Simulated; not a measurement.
# Angle-resolved view of the (100) face of wurtzite AlN (28-atom slab), part 3 of 3

Aim: the bands that angle-resolved photoemission would see on the (100) face of wurtzite AlN (28-atom slab), and the vacuum level.

DFT, PBEsol, plane-wave PAW, scalar-relativistic; PAW set soft_1.

So far, gap on the k-mesh (eV): step 2 (relaxing the atoms) 2.80.

## Step 3: Layer-resolved bands, DOS and potential (continued)

The intensity has structure finer than the step of the table below, so its rows give means over 0.5 eV, whole bins alone (the curve runs from -17.2 to 1.40 eV). Peaks (eV: height): Al K-beta -13.30: 92.6, -5.10: 83.5, -1.90: 99.9; Al K-beta, E along x -13.20: 97.9, -5.20: 80.4, -2.20: 110; Al K-beta, E along y -13.20: 97.3, -5.00: 87.7, -1.40: 99.3; Al K-beta, E along z -13.30: 83.1, -5.20: 84.2, -2.40: 108, -0.10: 53.5; Al L2,3 -13.80: 38.9, -5.20: 99.9.

Shapes are the site's partial DOS without matrix elements, which overweights lines from ligand s bands. Intensity against emission energy less the core level's binding energy, zero at the valence-band maximum; means over each step; 7 of 9 lines; values in % of the unpolarised maximum:

```tsv
emission energy less the core level's binding energy (eV)	Al K-beta	Al K-beta, E along x	Al K-beta, E along y	Al K-beta, E along z	Al L2,3	N K	N K, E along x
-16.5	10.3	10.9	10.6	9.46	5.27	0.128	0.129
-16.0	15.4	16.1	15.8	14.2	9.23	0.155	0.153
-15.5	24.5	25.6	25.1	22.7	17.4	0.200	0.195
-15.0	39.0	41.1	39.9	36.1	28.1	0.273	0.264
-14.5	57.4	61.2	58.0	53.1	35.2	0.361	0.350
-14.0	76.2	81.6	76.9	70.2	38.4	0.439	0.423
-13.5	89.7	95.2	92.6	81.4	37.2	0.483	0.447
-13.0	89.0	94.9	94.3	78.0	29.6	0.481	0.419
-12.5	71.3	78.4	76.5	58.9	20.8	0.478	0.389
-12.0	47.8	55.5	51.1	36.8	13.4	0.446	0.373
-11.5	28.4	33.4	30.0	21.7	7.19	0.381	0.353
-11.0	17.4	20.0	18.3	13.8	4.32	0.371	0.366
-10.5	11.9	13.4	12.5	9.82	3.07	0.403	0.409
-10.0	9.05	9.99	9.47	7.69	2.46	0.461	0.474
-9.5	7.49	8.12	7.81	6.54	2.16	0.546	0.566
-9.0	6.72	7.15	6.99	6.02	2.07	0.669	0.697
-8.5	6.56	6.85	6.81	6.01	2.18	0.851	0.890
-8.0	7.03	7.21	7.31	6.58	2.55	1.14	1.19
-7.5	8.48	8.51	8.87	8.05	3.38	1.63	1.72
-7.0	12.0	11.8	12.8	11.5	5.43	2.67	2.81
-6.5	21.5	20.8	23.3	20.5	12.8	5.74	6.06
-6.0	45.1	44.3	46.9	44.2	42.0	16.0	17.5
-5.5	74.2	73.1	74.6	74.9	85.8	31.8	34.2
-5.0	81.7	77.4	86.4	81.2	94.8	38.2	37.4
-4.5	72.6	68.3	78.3	71.4	72.9	34.4	36.6
-4.0	69.5	65.2	73.9	69.2	51.8	32.1	33.5
-3.5	76.7	74.3	75.9	79.8	47.8	37.2	38.0
-3.0	85.1	89.4	72.7	93.2	39.1	43.7	48.6
-2.5	96.1	106	76.2	106	35.5	57.3	65.3
-2.0	99.5	108	86.6	104	29.3	69.3	73.3
-1.5	96.4	95.8	97.2	96.3	24.0	89.4	88.2
-1.0	70.6	65.8	76.2	69.9	12.4	83.7	78.1
-0.5	36.0	32.5	32.5	43.0	3.74	36.0	37.2
0.0	27.1	18.0	18.8	44.5	3.87	30.1	13.0
0.5	10.5	8.16	8.36	15.0	0.938	4.39	2.94
1.0	5.44	4.89	4.85	6.58	0.710	1.77	1.59
```

Window up to 7.3 eV. Shell moments, by row:

```tsv
element	shell	occupied states an atom	centre of occupied part (eV)	rms width of occupied part (eV)	centre up to the window's top (eV)	rms width up to the window's top (eV)
Al	3s	0.5635	-7.378	4.701	-4.335	6.848
Al	3p	1.367	-7.243	5.173	-1.58	7.518
N	2s	1.396	-12.34	3.012	-9.074	7.506
N	2p	4.606	-2.64	1.767	-2.13	2.65
```

Shapes are the site's partial DOS without matrix elements, which overweights lines from ligand s bands. Emission peaks, by row:

```tsv
line	energy (eV)	height (%)
Al K-beta	-13.27	92.65
Al K-beta	-5.121	83.62
Al K-beta	-1.921	100
Al K-beta	-0.171	32.24
Al K-beta, E along x	-13.22	98
Al K-beta, E along x	-5.221	80.49
Al K-beta, E along x	-2.221	110.1
Al K-beta, E along y	-13.17	97.27
Al K-beta, E along y	-5.021	87.75
Al K-beta, E along y	-3.571	76.98
Al K-beta, E along y	-1.371	99.35
Al K-beta, E along z	-13.32	83.12
Al K-beta, E along z	-5.171	84.19
Al K-beta, E along z	-2.421	108.1
Al K-beta, E along z	-0.121	53.58
Al L2,3	-13.82	38.95
Al L2,3	-5.171	100
Al L2,3	-3.621	49.99
Al L2,3	-2.671	39.15
Al L2,3	-1.971	30.28
Al L2,3	-0.07105	5.844
N K	-5.071	38.88
N K	-1.221	100
N K	-0.07105	42.46
N K, E along x	-5.221	38.47
N K, E along x	-4.521	37.05
N K, E along x	-1.371	93.17
N K, E along y	-4.971	44.75
N K, E along y	-3.521	37.3
N K, E along y	-1.171	127.3
N K, E along z	-5.121	34.8
N K, E along z	-1.321	82.39
N K, E along z	-0.07105	94.5
```

Broadened DOS, unweighted empty DOS against E, zero at the valence-band maximum; read off at these points:

```tsv
E (eV)	broadened DOS, unweighted empty DOS (states/eV/cell)
1.750	4.8e-5
2.000	0.00147
2.250	0.0161
2.500	0.107
2.750	0.398
3.000	1.05
3.250	2.00
3.500	3.10
3.750	3.99
3.854	4.00
4.000	3.45
4.250	1.95
4.500	1.77
4.750	3.65
5.000	6.78
5.250	9.61
5.500	11.5
5.750	12.3
6.000	12.3
6.250	12.4
6.500	11.7
```

The spectra weight each projected shell by its atomic cross section (Dirac–Hartree–Slater) and angular factor, for linear light with the analyser at 0° from the polarisation. Broadening, on top of any smearing of the DOS itself: a Gaussian of 0.6 eV and a Lorentzian of 0.1 eV plus 0.08 times the binding energy (full widths), Fermi edge at 300 K. Each atom is damped by exp[−depth/(λ cos θ)], θ = 0° from the normal, λ from the universal curve. Curves are cut 10 eV under the photon energy, above any shell that the free atom's threshold puts out of reach, or at the lower edge of the window: 11.2 eV at 21.2 eV, 17.2 eV at 60 eV, 17.2 eV at 100 eV, 17.2 eV at 1486.7 eV and 17.2 eV at 8047.8 eV. Dipole terms alone, which is rough above 3 keV; no background, satellites or final-state effects.

How the area divides among the shells (%):

```tsv
shell	21.2 eV	60 eV	100 eV	1486.7 eV	8047.8 eV
Al 3s	0.6	2.0	2.9	17.9	29.6
Al 3p	0.1	2.9	4.4	3.2	0.7
N 2s	0.0	18.9	30.9	73.3	69.0
N 2p	99.3	76.2	61.8	5.6	0.7
```

Regions along c: top from 21.8 to 27.5 Å, middle from 13.3 to 16.8 Å.

States with weight above 0.08 nearest the zero at X of the zone, within the window kept, -6.0 to 7.1 eV (levels that the program groups as degenerate share a row):

```tsv
E (eV)	weight, total	weight, top	weight, middle
-3.00	2.00	0.25	0.12
-2.61	2.00	0.12	0.67
-2.20	2.00	0.51	0.12
-2.11	2.00	0.39	0.29
-2.00	2.00	0.20	0.34
-1.87	2.00	0.17	0.51
-1.84	2.00	0.15	0.42
-1.44	2.00	0.20	0.21
-1.09	2.00	0.22	0.43
-0.18	2.00	0.91	0.01
```

States with weight above 0.08 nearest the zero at Y of the zone, within the window kept, -6.0 to 7.1 eV (levels that the program groups as degenerate share a row):

```tsv
E (eV)	weight, total	weight, top	weight, middle
-1.74	2.00	0.06	0.68
-1.69	2.00	0.11	0.08
-1.58	2.00	0.07	0.17
-1.46	2.00	0.57	0.19
-1.37	2.00	0.07	0.52
-1.14	2.00	0.09	0.14
-1.13	2.00	0.18	0.62
-0.94	2.00	0.07	0.66
-0.48	2.00	0.82	0.00
-0.17	2.00	0.69	0.03
```

States with weight above 0.08 nearest the zero at S of the zone, within the window kept, -6.0 to 7.1 eV (levels that the program groups as degenerate share a row):

```tsv
E (eV)	weight, total	weight, top	weight, middle
-2.18	2.00	0.18	0.41
-1.89	2.00	0.23	0.42
-1.67	2.00	0.16	0.53
-1.63	2.00	0.66	0.08
-1.45	2.00	0.17	0.16
-1.41	2.00	0.06	0.65
-1.33	2.00	0.04	0.46
-1.29	2.00	0.08	0.45
-1.13	2.00	0.81	0.00
0.00	2.00	0.89	0.00
```

The largest force component on a free atom is 0.003 eV/Å, so the atoms are at rest for these settings too.

## Step 4: Outcome

```
ionisation potential          : 5.72 eV
electron affinity (Kohn–Sham) : 2.91 eV
```

In words: The valence top of the (100) face of wurtzite AlN (28-atom slab) lies 5.72 eV below the vacuum and the lowest empty level 2.91 eV. Only the strongest levels a point were stored, too few to count surface states. At 21.2 eV the valence spectrum has its highest listed peaks within 10.8 eV at 1.3 eV (N 2p) and 5.0 eV (N 2p). At 1486.7 eV the valence spectrum has its highest listed peak within 13 eV at 5.0 eV (Al 3s), and the deeper N 2s line at 13.1 eV is higher still. The shell named is the one with most of the intensity, cross sections included, not always the one with most states there. In the main run, from 1486.7 eV towards hard X-rays the Al 3s share grows by 12 points, as its cross section falls more slowly with photon energy than those of the shells it gains on. The affinity uses the Kohn–Sham gap, which is too small, so the true affinity is lower and the true ionisation potential usually higher.

Wall times of the underlying runs (PBEsol, AlN, 28 atoms, cutoff 420 eV), all on 4 threads of Arm Neoverse V2, shared host:

| run | k-mesh | wall time |
| --- | --- | --- |
| relaxation of atoms | 8×4×1 | 76 s |
| SCF, states at listed k-points and DOS | 8×6×1 | 90 s |

[Logs are printed without paths, hosts, clocks, repeated set-up lines and the standing remarks that a program may print on its own settings, such as how far it seeks lower states.]

[Hosts, paths, dates, database ids (printed as entryN), source tags and the programs' standing remarks are cut or masked in the printed files.]

[Maps of the electrostatic potential energy from the program leave out the sawtooth potential of an applied field or a dipole correction, so their vacuum need not be flat; work functions include it.]
